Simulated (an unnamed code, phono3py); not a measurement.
# BAs (F-43m): solver, mesh and scattering choices in phono3py, part 4 of 5

The second- and third-order constants of BAs come from an earlier supercell run; what does phono3py make of them?

Measurements to reproduce:
- thermal conductivity 1160 W/m/K near room temperature (given in “Boron isotope effect on the thermal conductivity of boron arsenide single crystals”, 2019, arxiv:1910.02152)
- thermal conductivity 1000 W/m/K near room temperature (given in “Thermal expansion coefficient and lattice anharmonicity of cubic boron arsenide”, 2019, arxiv:1903.01668)

phono3py 4.10.0; DFT LDA, scalar-relativistic, plane waves, PAW; phono3py on the unnamed code's force constants.

So far, κ at 300 K (W/m/K): step 2 (relaxation-time solution) 1477; step 13 (boundary mean free path 100 micrometre) 1450; step 14 (q-mesh of the transport sums 19×19×19, solver LBTE) 2440; step 15 (solver RTA with coherences (SMM19)) 1478; step 16 (delta function Gaussian, sigma 0.03 THz) 1465.

### 17. Gaussian smearing, third order supercell 3×3×3, supercell 6×6×6 (run 2)

A Gaussian replaces the tetrahedron method for energy conservation; its width must match the mesh.

File phono3py.yaml:

```yaml
phono3py:
  version: "4.10.0"
  frequency_unit_conversion_factor: 15.633302
  symmetry_tolerance: 1.00000e-05

physical_unit:
  atomic_mass: "AMU"
  length: "angstrom"

space_group:
  type: "F-43m"
  number: 216
  Hall_symbol: "F -4 2 3"

primitive_matrix:
- [  1.000000000000000,  0.000000000000000,  0.000000000000000 ]
- [  0.000000000000000,  1.000000000000000,  0.000000000000000 ]
- [  0.000000000000000,  0.000000000000000,  1.000000000000000 ]

supercell_matrix:
- [   3,   0,   0 ]
- [   0,   3,   0 ]
- [   0,   0,   3 ]

# [primitive_cell block left out]
unit_cell:
  lattice:
  - [     0.000000000000000,     2.366041778300000,     2.366041778300000 ] # a
  - [     2.366041778300000,     0.000000000000000,     2.366041778300000 ] # b
  - [     2.366041778300000,     2.366041778300000,     0.000000000000000 ] # c
  points:
  - symbol: B # 1
    coordinates: [  0.000000000000000,  0.000000000000000,  0.000000000000000 ]
    mass: 10.810000
    reduced_to: 1
  - symbol: As # 2
    coordinates: [  0.250000000000000,  0.250000000000000,  0.250000000000000 ]
    mass: 74.921595
    reduced_to: 2

# [supercell block left out]
phonon_supercell_matrix:
- [   6,   0,   0 ]
- [   0,   6,   0 ]
- [   0,   0,   6 ]

# [phonon_primitive_cell block left out]
# [phonon_supercell block left out]
nac:
  born_effective_charge:
  - # 1 (B)
    - [ -0.539379002098638,  0.000000000000000,  0.000000000000000 ]
    - [  0.000000000000000, -0.539379002098638,  0.000000000000000 ]
    - [  0.000000000000000,  0.000000000000000, -0.539379002098638 ]
  - # 2 (As)
    - [  0.539379002098638,  0.000000000000000,  0.000000000000000 ]
    - [  0.000000000000000,  0.539379002098638,  0.000000000000000 ]
    - [  0.000000000000000,  0.000000000000000,  0.539379002098638 ]
  dielectric_constant:
    - [  9.661641836178292,  0.000000000000000,  0.000000000000000 ]
    - [  0.000000000000000,  9.661641836178294,  0.000000000000000 ]
    - [  0.000000000000000,  0.000000000000000,  9.661641836178294 ]
  unit_conversion_factor: 14.399645
```

The run is started by

```console
> phono3py phono3py.yaml --mesh 23 23 23 --br --isotope --sigma 0.05 --ts 100 300 600
```

What it wrote:

```text
[banner, memory and clock lines left out]
Rust backend (phonors) using rayon (8 threads).
Running in phono3py.load mode.
Spglib version 2.8.0
----------------------------- General settings -----------------------------
Run mode: conductivity-RTA
HDF5 data compression filter: gzip
Crystal structure was read from "phono3py.yaml".
Supercell (dim): [3 3 3]
Phonon supercell (dim-fc2): [6 6 6]
Primitive matrix:
  [1. 0. 0.]
  [0. 1. 0.]
  [0. 0. 1.]
Spacegroup: F-43m (216)
Use -v option to watch primitive cell, unit cell, and supercell structures.
[...]
19.259   (  -1.283    0.089    0.000)    1.286
  21.549   (   0.539   -0.959    0.000)    1.100
=================== End of collection of collisions ===================
----------- Thermal conductivity (W/m-k) for sigma=0.05 -----------
#  T(K)        xx         yy         zz         yz         xz         xy
  100.0    2782.161   2782.161   2782.161     -0.000      0.000      0.000
  300.0    1458.727   1458.727   1458.727     -0.000      0.000      0.000
  600.0     816.528    816.528    816.528     -0.000      0.000      0.000

Thermal conductivity related properties and sigma 0.05
were written into "kappa-m232323-s0.05.hdf5".
Summary of calculation was written in "phono3py.yaml".
```

Wall time 70 s (8 threads of Arm Neoverse V1, shared host); peak memory 0.31 GiB.

Numbers from this step:

| Quantity | Value |
| --- | --- |
| κ at 300 K | 1459 W/m/K |
| κ xx, yy, zz at 300 K | 1459, 1459, 1459 W/m/K |

With a width of 0.05 THz κ at 300 K is 1459 W/(m K), -1.2 % from the tetrahedron value.

### 18. Two-phonon phase space, third order supercell 3×3×3, supercell 6×6×6

The two-phonon density of states counts the channels open to a mode, without matrix elements.

phono3py.yaml is that of step 17.

The run is started by

```console
> phono3py phono3py.yaml --mesh 27 27 27 --jdos --gp 0 --num-freq-points 80
```

What it wrote:

```text
[banner, memory and clock lines left out]
Rust backend (phonors) using rayon (8 threads).
Running in phono3py.load mode.
Spglib version 2.8.0
----------------------------- General settings -----------------------------
Run mode: jdos
HDF5 data compression filter: gzip
Crystal structure was read from "phono3py.yaml".
Supercell (dim): [3 3 3]
Phonon supercell (dim-fc2): [6 6 6]
Primitive matrix:
  [1. 0. 0.]
  [0. 1. 0.]
  [0. 0. 1.]
Spacegroup: F-43m (216)
Use -v option to watch primitive cell, unit cell, and supercell structures.
NAC parameters were read from "phono3py.yaml".
fc3 was read from "fc3.hdf5".
fc2 was read from "fc2.hdf5".
----------------------------- Force constants ------------------------------
Max drift of fc3: 0.00000000 (zzz) 0.00000000 (zzz) 0.00000000 (zzz)
Max drift of fc2: 0.00000000 (yy) 0.00000000 (yy)
--------------------------- Calculation settings ---------------------------
Non-analytical term correction (NAC): True
NAC unit conversion factor:  14.39964
BZ integration: Tetrahedron-method
Cutoff frequency: 0.01
Number of frequency sampling points: 80
Mesh sampling: [ 27 27 27 ]
Generating grid system ... [ 27 27 27 ]
  PRB 50, 13035(R) (1994), PRB 55, 10355 (1997)
  G-cutoff distance: 1.39, Number of G-points: 307, Lambda: 0.45
--------------------------------- Joint DOS ---------------------------------
Running harmonic phonon calculations...
======================= Grid point 0 (1/1) =======================
q-point: ( 0.00  0.00  0.00)
Number of triplets: 560
Frequency
   0.000
   0.000
   0.000
  21.047
  21.047
  21.047
Tetrahedron method is used.
Calculations at 80 frequency points are divided into 8 batches.
1/8: [ 1  2  3  4  5  6  7  8  9 10]
2/8: [11 12 13 14 15 16 17 18 19 20]
3/8: [21 22 23 24 25 26 27 28 29 30]
4/8: [31 32 33 34 35 36 37 38 39 40]
5/8: [41 42 43 44 45 46 47 48 49 50]
6/8: [51 52 53 54 55 56 57 58 59 60]
7/8: [61 62 63 64 65 66 67 68 69 70]
8/8: [71 72 73 74 75 76 77 78 79 80]
JDOS is written into "jdos-m272727-g0.dat".
```

The job ended after 2.2 s (8 threads; peak memory 0.31 GiB; 3.7 s of CPU time).

The joint density of states at Gamma by frequency; read off at these points:

```tsv
frequency (THz)	absorption class (1/THz)	decay class (1/THz)
0.0	0	0
1.1	3.88	0.00179
2.3	4.04	0.0111
3.4	1.06	0.0270
5.1	0.101	0.0702
6.2	0	0.123
7.3	0	0.219
8.5	0	0.492
9.6	0.0995	0.619
10.7	2.90	0.831
11.9	1.68	1.04
13.0	3.56	1.23
14.7	2.48	1.15
15.8	2.62	0.945
17.0	1.55	0.403
18.1	0.428	0.150
19.2	0.136	0.0116
20.4	0.0182	0
21.5	0	0.00434
23.2	0	0.290
24.3	0	2.20
25.4	0	3.38
26.6	0	2.86
27.7	0	4.44
28.8	0	1.49
30.0	0	1.36
31.6	0	0.0683
32.8	0	0
33.9	0	0
35.0	0	0
36.2	0	0
37.3	0	0
38.4	0	2.46
39.6	0	1.26
41.3	0	4.29
42.4	0	0.0269
43.5	0	0.301
44.6	0	0
```

Distinct peaks of the joint density of states at Gamma (absorption class) stand at 2.3, 10.7 and 13.0 THz; the one at 2.26 THz is strongest.

### 19. Without the dipole term, third order supercell 3×3×3, supercell 6×6×6

Dropping the dipole term tests how much its part of the interpolation matters for κ.

phono3py.yaml is that of step 18.

The run is started by

```console
> phono3py phono3py.yaml --mesh 23 23 23 --br --isotope --nonac --ts 100 300 600
```

What it wrote:

```text
Rust backend (phonors) using rayon (8 threads).
Running in phono3py.load mode.
Spglib version 2.8.0
----------------------------- General settings -----------------------------
Run mode: conductivity-RTA
HDF5 data compression filter: gzip
Crystal structure was read from "phono3py.yaml".
Supercell (dim): [3 3 3]
Phonon supercell (dim-fc2): [6 6 6]
Primitive matrix:
  [1. 0. 0.]
  [0. 1. 0.]
  [0. 0. 1.]
Spacegroup: F-43m (216)
Use -v option to watch primitive cell, unit cell, and supercell structures.
fc3 was read from "fc3.hdf5".
fc2 was read from "fc2.hdf5".
----------------------------- Force constants ------------------------------
Max drift of fc3: 0.00000000 (zzz) 0.00000000 (zzz) 0.00000000 (zzz)
Max drift of fc2: 0.00000000 (yy) 0.00000000 (yy)
--------------------------- Calculation settings ---------------------------
BZ integration: Tetrahedron-method
Temperature:  100.0  300.0  600.0
Cutoff frequency: 0.01
Mesh sampling: [ 23 23 23 ]
Generating grid system ... [ 23 23 23 ]
fc3-r2q-transformation over three atoms: True
--------------------------- Phonon calculations ----------------------------
Running harmonic phonon calculations...
-------------------- Lattice thermal conductivity (RTA) --------------------
Running heat capacity calculations...
Running velocity calculations...
Running isotope scattering calculations with tetrahedron method...
======================= Grid point 0 (1/364) =======================
q-point: ( 0.00  0.00  0.00)
Boundary mean free path (millimeter): 1000.000
Mass variance parameters: 1.35e-03 0.00e+00
Number of triplets: 364
Frequency     group velocity (x, y, z)     |gv|
   0.000   (   0.000    0.000    0.000)    0.000
   0.000   (   0.000    0.000    0.000)    0.000
   0.000   (   0.000    0.000    0.000)    0.000
  21.047   (  -0.000    0.000    0.000)    0.000
  21.047   (   0.000    0.000   -0.000)    0.000
  21.047   (  -0.000    0.000    0.000)    0.000
======================= Grid point 1 (2/364) =======================
q-point: ( 0.04  0.00  0.00)
Boundary mean free path (millimeter): 1000.000
Mass variance parameters: 1.35e-03 0.00e+00
Number of triplets: 1156
Frequency     group velocity (x, y, z)     |gv|
   0.739   ( -26.401   26.401   26.401)   45.727
   0.739   ( -26.401   26.401   26.401)   45.727
   1.287   ( -46.429   46.429   46.429)   80.417
  21.021   (   1.848   -1.848   -1.848)    3.201
  21.021   (   1.848   -1.848   -1.848)    3.201
  21.074   (  -1.916    1.916    1.916)    3.319
[361 grid points left out]
======================= Grid point 2943 (364/364) =======================
q-point: (-0.26  0.48  0.22)
Boundary mean free path (millimeter): 1000.000
Mass variance parameters: 1.35e-03 0.00e+00
Number of triplets: 3180
Frequency     group velocity (x, y, z)     |gv|
   6.746   (   8.694    3.246   -0.000)    9.280
   7.748   (  -2.868   17.647   -0.000)   17.878
   8.038   (   0.959  -18.562    0.000)   18.587
  18.898   (  -2.221   -1.110    0.000)    2.483
  19.261   (  -1.272    0.101    0.000)    1.276
  21.548   (   0.539   -0.962    0.000)    1.103
=================== End of collection of collisions ===================
----------- Thermal conductivity (W/m-k) with tetrahedron method -----------
#  T(K)        xx         yy         zz         yz         xz         xy
  100.0    2844.776   2844.776   2844.776     -0.000      0.000      0.000
  300.0    1479.455   1479.455   1479.455     -0.000      0.000      0.000
  600.0     827.231    827.231    827.231     -0.000      0.000      0.000

Thermal conductivity related properties were written into
"kappa-m232323.hdf5".
Summary of calculation was written in "phono3py.yaml".
```

The job ended after 86 s (8 threads; peak memory 0.31 GiB).

This step gave:

| Item | Value |
| --- | --- |
| κ at 300 K | 1479 W/m/K |
| κ xx, yy, zz at 300 K | 1479, 1479, 1479 W/m/K |

W/m/K. Kappa, by row:

```tsv
T (K)	xx	yy	zz	yz	xz	xy
100	2845	2845	2845	0	0	0
300	1479	1479	1479	0	0	0
600	827.2	827.2	827.2	0	0	0
```

κ at 300 K goes from 1477 to 1479 W/(m K). Only the interpolation between the solved wavevectors changes, and the fewer these are, the more it matters.

### 20. A changed mass, third order supercell 3×3×3, supercell 6×6×6

Changing one mass at fixed force constants separates the effect of mass from that of bonding.

phono3py.yaml is that of step 19.

The run is started by

```console
> phono3py phono3py.yaml --mesh 23 23 23 --br --mass 5.405 74.922 --ts 100 300 600
```

What it wrote:

```text
[banner, memory and clock lines left out]
Rust backend (phonors) using rayon (8 threads).
Running in phono3py.load mode.
Spglib version 2.8.0
----------------------------- General settings -----------------------------
Run mode: conductivity-RTA
HDF5 data compression filter: gzip
Crystal structure was read from "phono3py.yaml".
Supercell (dim): [3 3 3]
Phonon supercell (dim-fc2): [6 6 6]
Primitive matrix:
  [1. 0. 0.]
  [0. 1. 0.]
  [0. 0. 1.]
Spacegroup: F-43m (216)
Use -v option to watch primitive cell, unit cell, and supercell structures.
NAC parameters were read from "phono3py.yaml".
fc3 was read from "fc3.hdf5".
fc2 was read from "fc2.hdf5".
----------------------------- Force constants ------------------------------
Max drift of fc3: 0.00000000 (zzz) 0.00000000 (zzz) 0.00000000 (zzz)
Max drift of fc2: 0.00000000 (yy) 0.00000000 (yy)
--------------------------- Calculation settings ---------------------------
Non-analytical term correction (NAC): True
NAC unit conversion factor:  14.39964
BZ integration: Tetrahedron-method
Temperature:  100.0  300.0  600.0
Cutoff frequency: 0.01
Mesh sampling: [ 23 23 23 ]
Generating grid system ... [ 23 23 23 ]
fc3-r2q-transformation over three atoms: True
--------------------------- Phonon calculations ----------------------------
  PRB 50, 13035(R) (1994), PRB 55, 10355 (1997)
  G-cutoff distance: 1.39, Number of G-points: 307, Lambda: 0.45
Running harmonic phonon calculations...
-------------------- Lattice thermal conductivity (RTA) --------------------
Running heat capacity calculations...
Running velocity calculations...
======================= Grid point 0 (1/364) =======================
q-point: ( 0.00  0.00  0.00)
Boundary mean free path (millimeter): 1000.000
Number of triplets: 364
Frequency     group velocity (x, y, z)     |gv|
   0.000   (   0.000    0.000    0.000)    0.000
   0.000   (   0.000    0.000    0.000)    0.000
   0.000   (   0.000    0.000    0.000)    0.000
  28.811   (   0.000    0.000   -0.000)    0.000
  28.811   (  -0.000    0.000    0.000)    0.000
  28.811   (   0.000    0.000    0.000)    0.000
======================= Grid point 1 (2/364) =======================
q-point: ( 0.04  0.00  0.00)
Boundary mean free path (millimeter): 1000.000
Number of triplets: 1156
Frequency     group velocity (x, y, z)     |gv|
   0.763   ( -27.253   27.253   27.253)   47.203
   0.763   ( -27.253   27.253   27.253)   47.203
   1.329   ( -47.901   47.901   47.901)   82.968
  28.782   (   2.097   -2.097   -2.097)    3.632
  28.782   (   2.097   -2.097   -2.097)    3.632
  29.017   (  -2.369    2.369    2.369)    4.103
[361 grid points left out]
======================= Grid point 2943 (364/364) =======================
q-point: (-0.26  0.48  0.22)
Boundary mean free path (millimeter): 1000.000
Number of triplets: 3180
Frequency     group velocity (x, y, z)     |gv|
   6.802   (   8.093    2.987   -0.000)    8.627
   7.831   (  -2.990   21.571   -0.000)   21.777
   8.058   (   1.433  -22.338    0.000)   22.384
  26.719   (  -1.927   -0.715    0.000)    2.056
  26.876   (  -1.985    0.524    0.000)    2.053
  30.241   (   1.198   -1.912    0.000)    2.256
=================== End of collection of collisions ===================
----------- Thermal conductivity (W/m-k) with tetrahedron method -----------
#  T(K)        xx         yy         zz         yz         xz         xy
  100.0    4729.508   4729.508   4729.508     -0.000      0.000      0.000
  300.0    1924.079   1924.079   1924.079     -0.000      0.000      0.000
  600.0     975.090    975.090    975.090     -0.000      0.000      0.000

Thermal conductivity related properties were written into
"kappa-m232323.hdf5".
Summary of calculation was written in "phono3py.yaml".
```

It took 76 s on 8 threads; peak memory 0.31 GiB; 9.4 min of CPU time.

Numbers from this step:

```yaml
kappa_at_300_k: 1924 W/m/K
kappa_xx_yy_zz_at_300_k: 1924, 1924, 1924 W/m/K
```

W/m/K. Kappa, by row:

```tsv
T (K)	xx	yy	zz	yz	xz	xy
100	4730	4730	4730	0	0	0
300	1924	1924	1924	0	0	0
600	975.1	975.1	975.1	0	0	0
```

Without isotope scattering in either run, κ at 300 K goes from 1836 to 1924 W/(m K).

### 21. Mass disorder, third order supercell 3×3×3, supercell 6×6×6

A typed mass variance takes the place of the natural one on the sites of one element, as a model of more or less disorder.

phono3py.yaml is that of step 20.

The run is started by

```console
> phono3py phono3py.yaml --mesh 23 23 23 --br --isotope --mv 0.001 0 --ts 100 150 200 300 400 500 600 800
```

What it wrote:

```text
[banner, memory and clock lines left out]
Rust backend (phonors) using rayon (8 threads).
Running in phono3py.load mode.
Spglib version 2.8.0
----------------------------- General settings -----------------------------
Run mode: conductivity-RTA
HDF5 data compression filter: gzip
Crystal structure was read from "phono3py.yaml".
Supercell (dim): [3 3 3]
Phonon supercell (dim-fc2): [6 6 6]
Primitive matrix:
  [1. 0. 0.]
  [0. 1. 0.]
  [0. 0. 1.]
Spacegroup: F-43m (216)
Use -v option to watch primitive cell, unit cell, and supercell structures.
NAC parameters were read from "phono3py.yaml".
fc3 was read from "fc3.hdf5".
fc2 was read from "fc2.hdf5".
----------------------------- Force constants ------------------------------
Max drift of fc3: 0.00000000 (zzz) 0.00000000 (zzz) 0.00000000 (zzz)
Max drift of fc2: 0.00000000 (yy) 0.00000000 (yy)
--------------------------- Calculation settings ---------------------------
Non-analytical term correction (NAC): True
NAC unit conversion factor:  14.39964
BZ integration: Tetrahedron-method
Temperature:  100.0  150.0  200.0  300.0  400.0 ... 800.0
Cutoff frequency: 0.01
Mesh sampling: [ 23 23 23 ]
Generating grid system ... [ 23 23 23 ]
fc3-r2q-transformation over three atoms: True
--------------------------- Phonon calculations ----------------------------
  PRB 50, 13035(R) (1994), PRB 55, 10355 (1997)
  G-cutoff distance: 1.39, Number of G-points: 307, Lambda: 0.45
Running harmonic phonon calculations...
-------------------- Lattice thermal conductivity (RTA) --------------------
Running heat capacity calculations...
Running velocity calculations...
Running isotope scattering calculations with tetrahedron method...
======================= Grid point 0 (1/364) =======================
q-point: ( 0.00  0.00  0.00)
Boundary mean free path (millimeter): 1000.000
Mass variance parameters: 1.00e-03 0.00e+00
Number of triplets: 364
Frequency     group velocity (x, y, z)     |gv|
   0.000   (   0.000    0.000    0.000)    0.000
   0.000   (   0.000    0.000    0.000)    0.000
   0.000   (   0.000    0.000    0.000)    0.000
  21.047   (   0.000    0.000   -0.000)    0.000
  21.047   (  -0.000    0.000    0.000)    0.000
  21.047   (   0.000    0.000    0.000)    0.000
======================= Grid point 1 (2/364) =======================
q-point: ( 0.04  0.00  0.00)
Boundary mean free path (millimeter): 1000.000
Mass variance parameters: 1.00e-03 0.00e+00
Number of triplets: 1156
Frequency     group velocity (x, y, z)     |gv|
   0.739   ( -26.397   26.397   26.397)   45.721
   0.739   ( -26.397   26.397   26.397)   45.721
   1.287   ( -46.446   46.446   46.446)   80.447
  21.021   (   1.862   -1.862   -1.862)    3.225
  21.021   (   1.862   -1.862   -1.862)    3.225
  21.185   (  -0.861    0.861    0.861)    1.492
[361 grid points left out]
======================= Grid point 2943 (364/364) =======================
q-point: (-0.26  0.48  0.22)
Boundary mean free path (millimeter): 1000.000
Mass variance parameters: 1.00e-03 0.00e+00
Number of triplets: 3180
Frequency     group velocity (x, y, z)     |gv|
   6.746   (   8.706    3.246   -0.000)    9.292
   7.748   (  -2.874   17.646   -0.000)   17.879
   8.038   (   0.957  -18.561    0.000)   18.586
  18.899   (  -2.222   -1.108    0.000)    2.483
  19.259   (  -1.283    0.089    0.000)    1.286
  21.549   (   0.539   -0.959    0.000)    1.100
=================== End of collection of collisions ===================
----------- Thermal conductivity (W/m-k) with tetrahedron method -----------
#  T(K)        xx         yy         zz         yz         xz         xy
  100.0    3095.931   3095.931   3095.931     -0.000      0.000      0.000
  150.0    2526.114   2526.114   2526.114     -0.000      0.000      0.000
  200.0    2100.111   2100.111   2100.111     -0.000      0.000      0.000
  300.0    1544.963   1544.963   1544.963     -0.000      0.000      0.000
  400.0    1214.527   1214.527   1214.527     -0.000      0.000      0.000
  500.0     998.619    998.619    998.619     -0.000      0.000      0.000
  600.0     847.231    847.231    847.231     -0.000      0.000      0.000
  800.0     649.578    649.578    649.578     -0.000      0.000      0.000

Thermal conductivity related properties were written into
"kappa-m232323.hdf5".
Summary of calculation was written in "phono3py.yaml".
```

Elapsed: 84 s, on 8 threads; peak memory 0.31 GiB; 10 min of CPU time.

Numbers from this step:

* κ at 300 K: 1545 W/m/K
* κ xx, yy, zz at 300 K: 1545, 1545, 1545 W/m/K

W/m/K. Kappa, by row:

```tsv
T (K)	xx	yy	zz	yz	xz	xy
100	3096	3096	3096	0	0	0
150	2526	2526	2526	0	0	0
200	2100	2100	2100	0	0	0
300	1545	1545	1545	0	0	0
400	1215	1215	1215	0	0	0
500	998.6	998.6	998.6	0	0	0
600	847.2	847.2	847.2	0	0	0
800	649.6	649.6	649.6	0	0	0
```

κ at 300 K goes from 1477 in the base run to 1545 W/(m K).

[end of part 4 of 5]

[Logs are printed without paths, hosts, clocks, repeated set-up lines and the standing remarks that a program may print on its own settings, such as how far it seeks lower states.]

[Hosts, paths, dates, database ids (printed as entryN), source tags and the programs' standing remarks are cut or masked in the printed files.]

[A step with changed settings may run another functional than the one named; its input shows which.]

[Pressures of single members of a volume series are the stress at the run's cutoff; with an incomplete basis they can lie off −dE/dV of the same runs, and they are not shown converged.]
